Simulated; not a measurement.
**Cost against accuracy in the optics of TiO2 (Anatase)**

Settings are changed, step by step, from a base run on TiO2 (Anatase).

Main program and level: unnamed code; DFT, PBE, plane-wave PAW, default files, scalar-relativistic, independent-particle optical response without local fields.

Most raw output is cut from this account.

## Step 1: The structure

It takes space group I4_1/amd (No. 141, tetragonal). The conventional cell has a = 3.784 Å, b = 3.784 Å, c = 9.515 Å, α = 90.00°, β = 90.00°, γ = 90.00°. Ti has 6 O at 1.93 to 1.98 Å nearest. Nearest to O lie 3 Ti at 1.93 to 1.98 Å. Farther neighbours and most contacts between anions are not listed.

## Step 2: Spectrum

The spectrum is a sum over vertical transitions between filled and empty bands at the fixed density, so many empty bands are needed.

Contents of input.yaml:

```yaml
crystal:
  lattice:
    - [-1.8921, 1.8921, 4.7573]
    - [1.8921, -1.8921, 4.7573]
    - [1.8921, 1.8921, -4.7573]
  atoms:
    - { symbol: Ti, position: [0.75, 0.25, 0.5] }
    - { symbol: Ti, position: [0.0, 0.0, 0.0] }
    - { symbol: O, position: [0.7919, 0.7919, 0.0] }
    - { symbol: O, position: [0.5419, 0.0419, 0.5] }
    - { symbol: O, position: [0.9581, 0.4581, 0.5] }
    - { symbol: O, position: [0.2081, 0.2081, 0.0] }
kpoints:
  mp_grid: { grid: [9, 9, 9] }
scf:
  occupations: { method: fixed }
hamiltonian:
  xc: pbe
  pseudopotentials: { kind: paw }
output:
  optics:
    e_range: [0, 14]
    de: 0.05
    sigma: 0.1
    nscf_kmesh: { grid: [8, 8, 8] }
    bands: { spectra_wanted_up_to: 14 }
```

Started as:

```
$ dft run input.yaml --threads 4 --pin off --max-ram 8192MiB --backend cpu --events-out ev --progress --plain --runs-dir out
```

Run time: 30 s. Hardware: 4 threads of Arm Neoverse V1, shared host; peak memory 1.2 GiB.

Read-outs, printed or worked out from the files:

| Item | Value |
| --- | --- |
| electronic dielectric constant ε∞, mean over x, y and z (by symmetry where fewer were run) | 6.804 |
| absorption onset, first axis (α over 10⁴ cm⁻¹, or the direct gap if that lies higher) | 2.463 eV |
| main peak of Im epsilon, first axis | 4.179 eV |
| photocurrent from vertical transitions in a film 500 nm thick on a perfect mirror (two passes), AM1.5G, no front reflection, all carriers collected | 6.647 mA/cm² |
| least direct gap on the mesh | 2.463 eV |
| bands summed | 47 |
| spectra valid up to | 20.81 eV |
| program's estimate of the k-sum error in Im epsilon | 0.06 % |
| electrons in the f-sum | 22.87 |

The Im ε has structure finer than the step of the table below, so its rows give means over 0.5 eV, whole bins alone (the curve runs from 0 to 11.4 eV). Peaks (eV: height): E ∥ x or y 3.75: 11.1, 4.95: 9.50, 6.95: 8.20, 9.15: 3.65; E ∥ z 3.40: 11.9, 4.25: 12.1, 5.90: 5.16, 7.30: 14.4, 9.05: 6.23.

Im ε against photon energy; means over each step:

```
photon energy (eV)  E ∥ x or y    E ∥ z
               2.0      5.8e-5        0
               2.5        1.30  0.00573
               3.0        3.21     1.08
               3.5        6.98     9.23
               4.0        10.6     7.67
               4.5        8.29     7.40
               5.0        9.15     3.66
               5.5        5.70     3.43
               6.0        3.82     4.05
               6.5        5.00     5.20
               7.0        7.18     8.88
               7.5        5.66     13.3
               8.0        4.57     7.44
               8.5        2.42     3.78
               9.0        2.95     5.53
               9.5        2.19     3.02
              10.0        1.58     1.56
              10.5        1.35    0.965
              11.0        1.22    0.564
```

## Step 3: Scissors of 0.4 eV

The gap is opened by hand; the transitions move up and the static response falls.

input.yaml, as its differences from that of step 2:

```diff
@@ -24,2 +24,3 @@
     sigma: 0.1
+    scissors: 0.4
     nscf_kmesh: { grid: [8, 8, 8] }
```

Elapsed: 33 s, on 4 threads; peak memory 1.2 GiB; 2.1 min of CPU time.

This step gave:

- electronic dielectric constant ε∞, mean over x, y and z (by symmetry where fewer were run): 6.409
- absorption onset, first axis (α over 10⁴ cm⁻¹, or the direct gap if that lies higher): 2.863 eV
- main peak of Im epsilon, first axis: 4.579 eV
- photocurrent from vertical transitions in a film 500 nm thick on a perfect mirror (two passes), AM1.5G, no front reflection, all carriers collected: 2.653 mA/cm²
- least direct gap on the mesh: 2.863 eV
- bands summed: 46
- spectra valid up to: 20.01 eV
- electrons in the f-sum: 22.29

The runs together, line E ∥ x or y. Table of Im ε, E ∥ x or y by photon energy; read off at these points:

```
photon energy (eV)  base run  scissors of 0.4 eV
             2.250   0.00101                   0
             2.500      1.12                   0
             2.750      2.92              0.0531
             3.000      3.10                2.31
             3.250      4.05                2.98
             3.500      6.15                3.26
             3.750      11.1                4.76
             4.000      9.84                8.53
             4.150      11.1                11.1
             4.200      11.1                11.0
             4.250      10.5                10.8
             4.500      7.43                10.5
             4.750      8.79                8.71
             4.950      9.50                7.48
             5.000      9.42                7.74
             5.250      8.49                9.15
             5.500      5.53                9.20
             5.750      3.73                7.28
             6.000      3.86                4.48
             6.250      4.10                3.76
             6.500      5.04                3.77
             6.750      6.00                4.62
             6.950      8.20                5.10
             7.000      7.70                5.18
             7.250      6.46                7.57
             7.350      6.05                8.20
             7.500      5.35                6.80
             7.750      5.47                6.05
             8.000      4.58                5.33
             8.250      3.57                5.29
             8.500      2.09                4.00
             8.750      2.15                2.97
             9.000      2.91                2.01
             9.150      3.65                2.15
             9.250      3.32                2.40
             9.500      2.06                3.45
             9.750      1.65                2.65
            10.000      1.59                1.81
            10.250      1.48                1.62
            10.500      1.32                1.55
            10.750      1.30                1.43
            11.000      1.22                1.28
            11.250      1.12                1.31
```

ε∞ goes from 6.80 to 6.41, the least direct gap goes from 2.46 to 2.86 eV, the onset goes from 2.46 to 2.86 eV and the main peak goes from 4.18 to 4.58 eV, at about the same cost.

## Step 4: Scissors of 0.8 eV

input.yaml, as its differences from that of step 3:

```diff
@@ -24,3 +24,3 @@
     sigma: 0.1
-    scissors: 0.4
+    scissors: 0.8
     nscf_kmesh: { grid: [8, 8, 8] }
```

Wall time 30 s (4 threads); peak memory 1.2 GiB.

This step gave:

| Property | Result |
| --- | --- |
| electronic dielectric constant ε∞, mean over x, y and z (by symmetry where fewer were run) | 6.072 |
| absorption onset, first axis (α over 10⁴ cm⁻¹, or the direct gap if that lies higher) | 3.263 eV |
| main peak of Im epsilon, first axis | 4.979 eV |
| photocurrent from vertical transitions in a film 500 nm thick on a perfect mirror (two passes), AM1.5G, no front reflection, all carriers collected | 0.9050 mA/cm² |
| least direct gap on the mesh | 3.263 eV |
| spectra valid up to | 20.41 eV |

The Im ε, E ∥ x or y has structure finer than the step of the table below, so its rows give means over 0.5 eV, whole bins alone (the curve runs from 0 to 11.4 eV). Peaks (eV: height): base run 3.75: 11.1, 4.95: 9.50, 6.95: 8.20, 9.15: 3.65; scissors of 0.8 eV 4.55: 11.1, 5.75: 9.50, 7.75: 8.20, 9.95: 3.65.

The runs together, line E ∥ x or y. Im ε, E ∥ x or y against photon energy; means over each step:

```csv
photon energy (eV),base run,scissors of 0.8 eV
2.0,5.8e-5,0
2.5,1.30,0
3.0,3.21,0.0550
3.5,6.98,2.44
4.0,10.6,3.92
4.5,8.29,9.37
5.0,9.15,9.81
5.5,5.70,8.42
6.0,3.82,8.41
6.5,5.00,4.29
7.0,7.18,4.15
7.5,5.66,6.12
8.0,4.57,6.64
8.5,2.42,5.35
9.0,2.95,3.65
9.5,2.19,2.21
10.0,1.58,3.06
10.5,1.35,1.76
11.0,1.22,1.50
```

ε∞ goes from 6.80 to 6.07, the least direct gap goes from 2.46 to 3.26 eV, the onset goes from 2.46 to 3.26 eV and the main peak goes from 4.18 to 4.98 eV, at about the same cost.

## Step 5: Scissors of 1.2 eV

A scissors shift moves all empty bands up rigidly, as a cheap stand-in for the quasiparticle correction.

input.yaml, as its differences from that of step 4:

```diff
@@ -24,3 +24,3 @@
     sigma: 0.1
-    scissors: 0.8
+    scissors: 1.2
     nscf_kmesh: { grid: [8, 8, 8] }
```

The job ended after 32 s (4 threads; peak memory 1.2 GiB).

This step gave:

* electronic dielectric constant ε∞, mean over x, y and z (by symmetry where fewer were run): 5.782
* absorption onset, first axis (α over 10⁴ cm⁻¹, or the direct gap if that lies higher): 3.663 eV
* main peak of Im epsilon, first axis: 5.379 eV
* photocurrent from vertical transitions in a film 500 nm thick on a perfect mirror (two passes), AM1.5G, no front reflection, all carriers collected: 0.2218 mA/cm²
* least direct gap on the mesh: 3.663 eV
* bands summed: 45
* spectra valid up to: 20.39 eV
* program's estimate of the k-sum error in Im epsilon: 0.07 %
* electrons in the f-sum: 21.70

The runs together, line E ∥ x or y. Table of Im ε, E ∥ x or y by photon energy; read off at these points:

```csv
photon energy (eV),base run,scissors of 1.2 eV
2.250,0.00101,0
2.500,1.12,0
2.750,2.92,0
3.000,3.10,0
3.250,4.05,0
3.500,6.15,0.00913
3.750,11.1,1.76
4.000,9.84,2.95
4.200,11.1,3.10
4.250,10.5,3.17
4.500,7.43,4.43
4.750,8.79,7.20
4.950,9.50,11.1
5.000,9.42,11.0
5.250,8.49,9.94
5.500,5.53,9.62
5.750,3.73,7.48
6.000,3.86,8.94
6.250,4.10,9.30
6.500,5.04,7.92
6.750,6.00,4.97
6.950,8.20,3.73
7.000,7.70,3.72
7.250,6.46,3.81
7.500,5.35,4.35
7.750,5.47,5.10
8.000,4.58,6.71
8.150,3.85,8.20
8.250,3.57,7.14
8.500,2.09,6.27
8.750,2.15,5.27
9.000,2.91,5.39
9.150,3.65,4.91
9.250,3.32,4.25
9.500,2.06,3.32
9.750,1.65,2.02
10.000,1.59,2.26
10.250,1.48,3.16
10.500,1.32,2.96
10.750,1.30,1.92
11.000,1.22,1.63
11.250,1.12,1.57
```

ε∞ goes from 6.80 to 5.78, the least direct gap goes from 2.46 to 3.66 eV, the onset goes from 2.46 to 3.66 eV and the main peak goes from 4.18 to 5.38 eV, at about the same cost.

## Step 6: Scissors of 1.6 eV

input.yaml, as its differences from that of step 5:

```diff
@@ -24,3 +24,3 @@
     sigma: 0.1
-    scissors: 1.2
+    scissors: 1.6
     nscf_kmesh: { grid: [8, 8, 8] }
```

Run time: 32 s. Hardware: 4 threads; peak memory 1.2 GiB; 2.1 min of CPU time.

Numbers from this step:

| Item | Value |
| --- | --- |
| electronic dielectric constant ε∞, mean over x, y and z (by symmetry where fewer were run) | 5.527 |
| absorption onset, first axis (α over 10⁴ cm⁻¹, or the direct gap if that lies higher) | 4.063 eV |
| main peak of Im epsilon, first axis | 5.779 eV |
| least direct gap on the mesh | 4.063 eV |
| bands summed | 44 |
| spectra valid up to | 19.60 eV |
| electrons in the f-sum | 21.12 |

The runs together, line E ∥ x or y. Im ε, E ∥ x or y against photon energy; read off at these points:

```
photon energy (eV)  base run  scissors of 1.6 eV
             2.250   0.00101                   0
             2.500      1.12                   0
             2.750      2.92                   0
             3.000      3.10                   0
             3.250      4.05                   0
             3.500      6.15                   0
             3.750      11.1                   0
             4.000      9.84               0.207
             4.200      11.1                2.31
             4.250      10.5                2.67
             4.500      7.43                3.01
             4.750      8.79                3.41
             4.950      9.50                4.76
             5.000      9.42                5.07
             5.250      8.49                9.83
             5.350      7.28                11.1
             5.500      5.53                10.5
             5.750      3.73                11.1
             6.000      3.86                7.99
             6.250      4.10                8.16
             6.500      5.04                9.39
             6.750      6.00                9.10
             6.950      8.20                7.28
             7.000      7.70                6.66
             7.250      6.46                4.09
             7.500      5.35                3.82
             7.750      5.47                3.80
             8.000      4.58                4.83
             8.250      3.57                5.31
             8.500      2.09                8.20
             8.550      2.02                8.20
             8.750      2.15                6.66
             9.000      2.91                5.81
             9.150      3.65                5.27
             9.250      3.32                5.46
             9.500      2.06                5.15
             9.750      1.65                3.85
            10.000      1.59                2.58
            10.250      1.48                2.02
            10.500      1.32                2.55
            10.750      1.30                3.65
            11.000      1.22                2.41
            11.250      1.12                1.74
```

ε∞ goes from 6.80 to 5.53, the least direct gap goes from 2.46 to 4.06 eV, the onset goes from 2.46 to 4.06 eV and the main peak goes from 4.18 to 5.78 eV, at about the same cost.

## Step 7: Scissors of 2 eV

input.yaml, as its differences from that of step 6:

```diff
@@ -24,3 +24,3 @@
     sigma: 0.1
-    scissors: 1.6
+    scissors: 2.0
     nscf_kmesh: { grid: [8, 8, 8] }
```

Wall time 31 s (4 threads); peak memory 1.2 GiB.

Numbers from this step:

| Property | Result |
| --- | --- |
| electronic dielectric constant ε∞, mean over x, y and z (by symmetry where fewer were run) | 5.302 |
| absorption onset, first axis (α over 10⁴ cm⁻¹, or the direct gap if that lies higher) | 4.463 eV |
| main peak of Im epsilon, first axis | 6.179 eV |
| least direct gap on the mesh | 4.463 eV |
| bands summed | 43 |
| spectra valid up to | 19.88 eV |
| electrons in the f-sum | 20.52 |

The Im ε, E ∥ x or y has structure finer than the step of the table below, so its rows give means over 0.5 eV, whole bins alone (the curve runs from 0 to 11.4 eV). Peaks (eV: height): base run 3.75: 11.1, 4.95: 9.50, 6.95: 8.20, 9.15: 3.65; scissors of 2 eV 5.75: 11.1, 6.95: 9.50, 8.95: 8.20, 11.15: 3.65.

The runs together, line E ∥ x or y. The Im ε, E ∥ x or y by photon energy; means over each step:

```
photon energy (eV)  base run  scissors of 2 eV
               2.0    5.8e-5                 0
               2.5      1.30                 0
               3.0      3.21                 0
               3.5      6.98                 0
               4.0      10.6            5.8e-5
               4.5      8.29              1.30
               5.0      9.15              3.21
               5.5      5.70              6.98
               6.0      3.82              10.6
               6.5      5.00              8.29
               7.0      7.18              9.15
               7.5      5.66              5.70
               8.0      4.57              3.82
               8.5      2.42              5.00
               9.0      2.95              7.18
               9.5      2.19              5.66
              10.0      1.58              4.57
              10.5      1.35              2.42
              11.0      1.22              2.94
```

ε∞ goes from 6.80 to 5.30, the least direct gap goes from 2.46 to 4.46 eV, the onset goes from 2.46 to 4.46 eV and the main peak goes from 4.18 to 6.18 eV, at about the same cost.

## Step 8: The ladder

Times are for 4 threads of Arm Neoverse V1, shared host. The runs compared:

```
no.                 run  absorption onset, first axis (α over 10⁴ cm⁻¹, or the direct gap if that lies higher) (eV)  electronic dielectric constant ε∞, mean over x, y and z (by symmetry where fewer were run)  main peak of Im epsilon, first axis (eV)  time  memory (GiB)
  1            spectrum                                                                                       2.463                                                                                       6.804                                     4.179  30 s           1.2
  2  scissors of 0.4 eV                                                                                       2.863                                                                                       6.409                                     4.579  33 s           1.2
  3  scissors of 0.8 eV                                                                                       3.263                                                                                       6.072                                     4.979  30 s           1.2
  4  scissors of 1.2 eV                                                                                       3.663                                                                                       5.782                                     5.379  32 s           1.2
  5  scissors of 1.6 eV                                                                                       4.063                                                                                       5.527                                     5.779  32 s           1.2
  6    scissors of 2 eV                                                                                       4.463                                                                                       5.302                                     6.179  31 s           1.2
```

## Step 9: Outcome

| Quantity | Value |
| --- | --- |
| electronic dielectric constant ε∞, mean over x, y and z (by symmetry where fewer were run) (independent particles) | 6.80 |
| absorption onset, first axis (α over 10⁴ cm⁻¹, or the direct gap if that lies higher) | 2.46 eV |
| main peak of Im epsilon, first axis | 4.18 eV |
| photocurrent from vertical transitions in a film 500 nm thick on a perfect mirror (two passes), AM1.5G, no front reflection, all carriers collected | 6.65 mA/cm² |

What this shows: ε∞ moves most in “scissors of 2 eV” (-22 %), “scissors of 1.6 eV” (-19 %) and “scissors of 1.2 eV” (-15 %). Lines 0.1 eV wide carry a tail of absorption under the direct gap, past the threshold already at 2.41 eV. Across the runs of step 8 the absorption onset, first axis (α over 10⁴ cm⁻¹, or the direct gap if that lies higher) runs from 2.46 eV (spectrum) to 4.46 eV (scissors of 2 eV). Excitons and phonon-assisted transitions are missing, and so are local fields; PBE gaps are as a rule too small, which pulls the onset down and ε∞ up. In the base run ε includes the program's bounded estimate of what the bands above those summed add.

[Logs are printed without paths, hosts, clocks, repeated set-up lines and the standing remarks that a program may print on its own settings, such as how far it seeks lower states.]

[Hosts, paths, dates, database ids (printed as entryN), source tags and the programs' standing remarks are cut or masked in the printed files.]
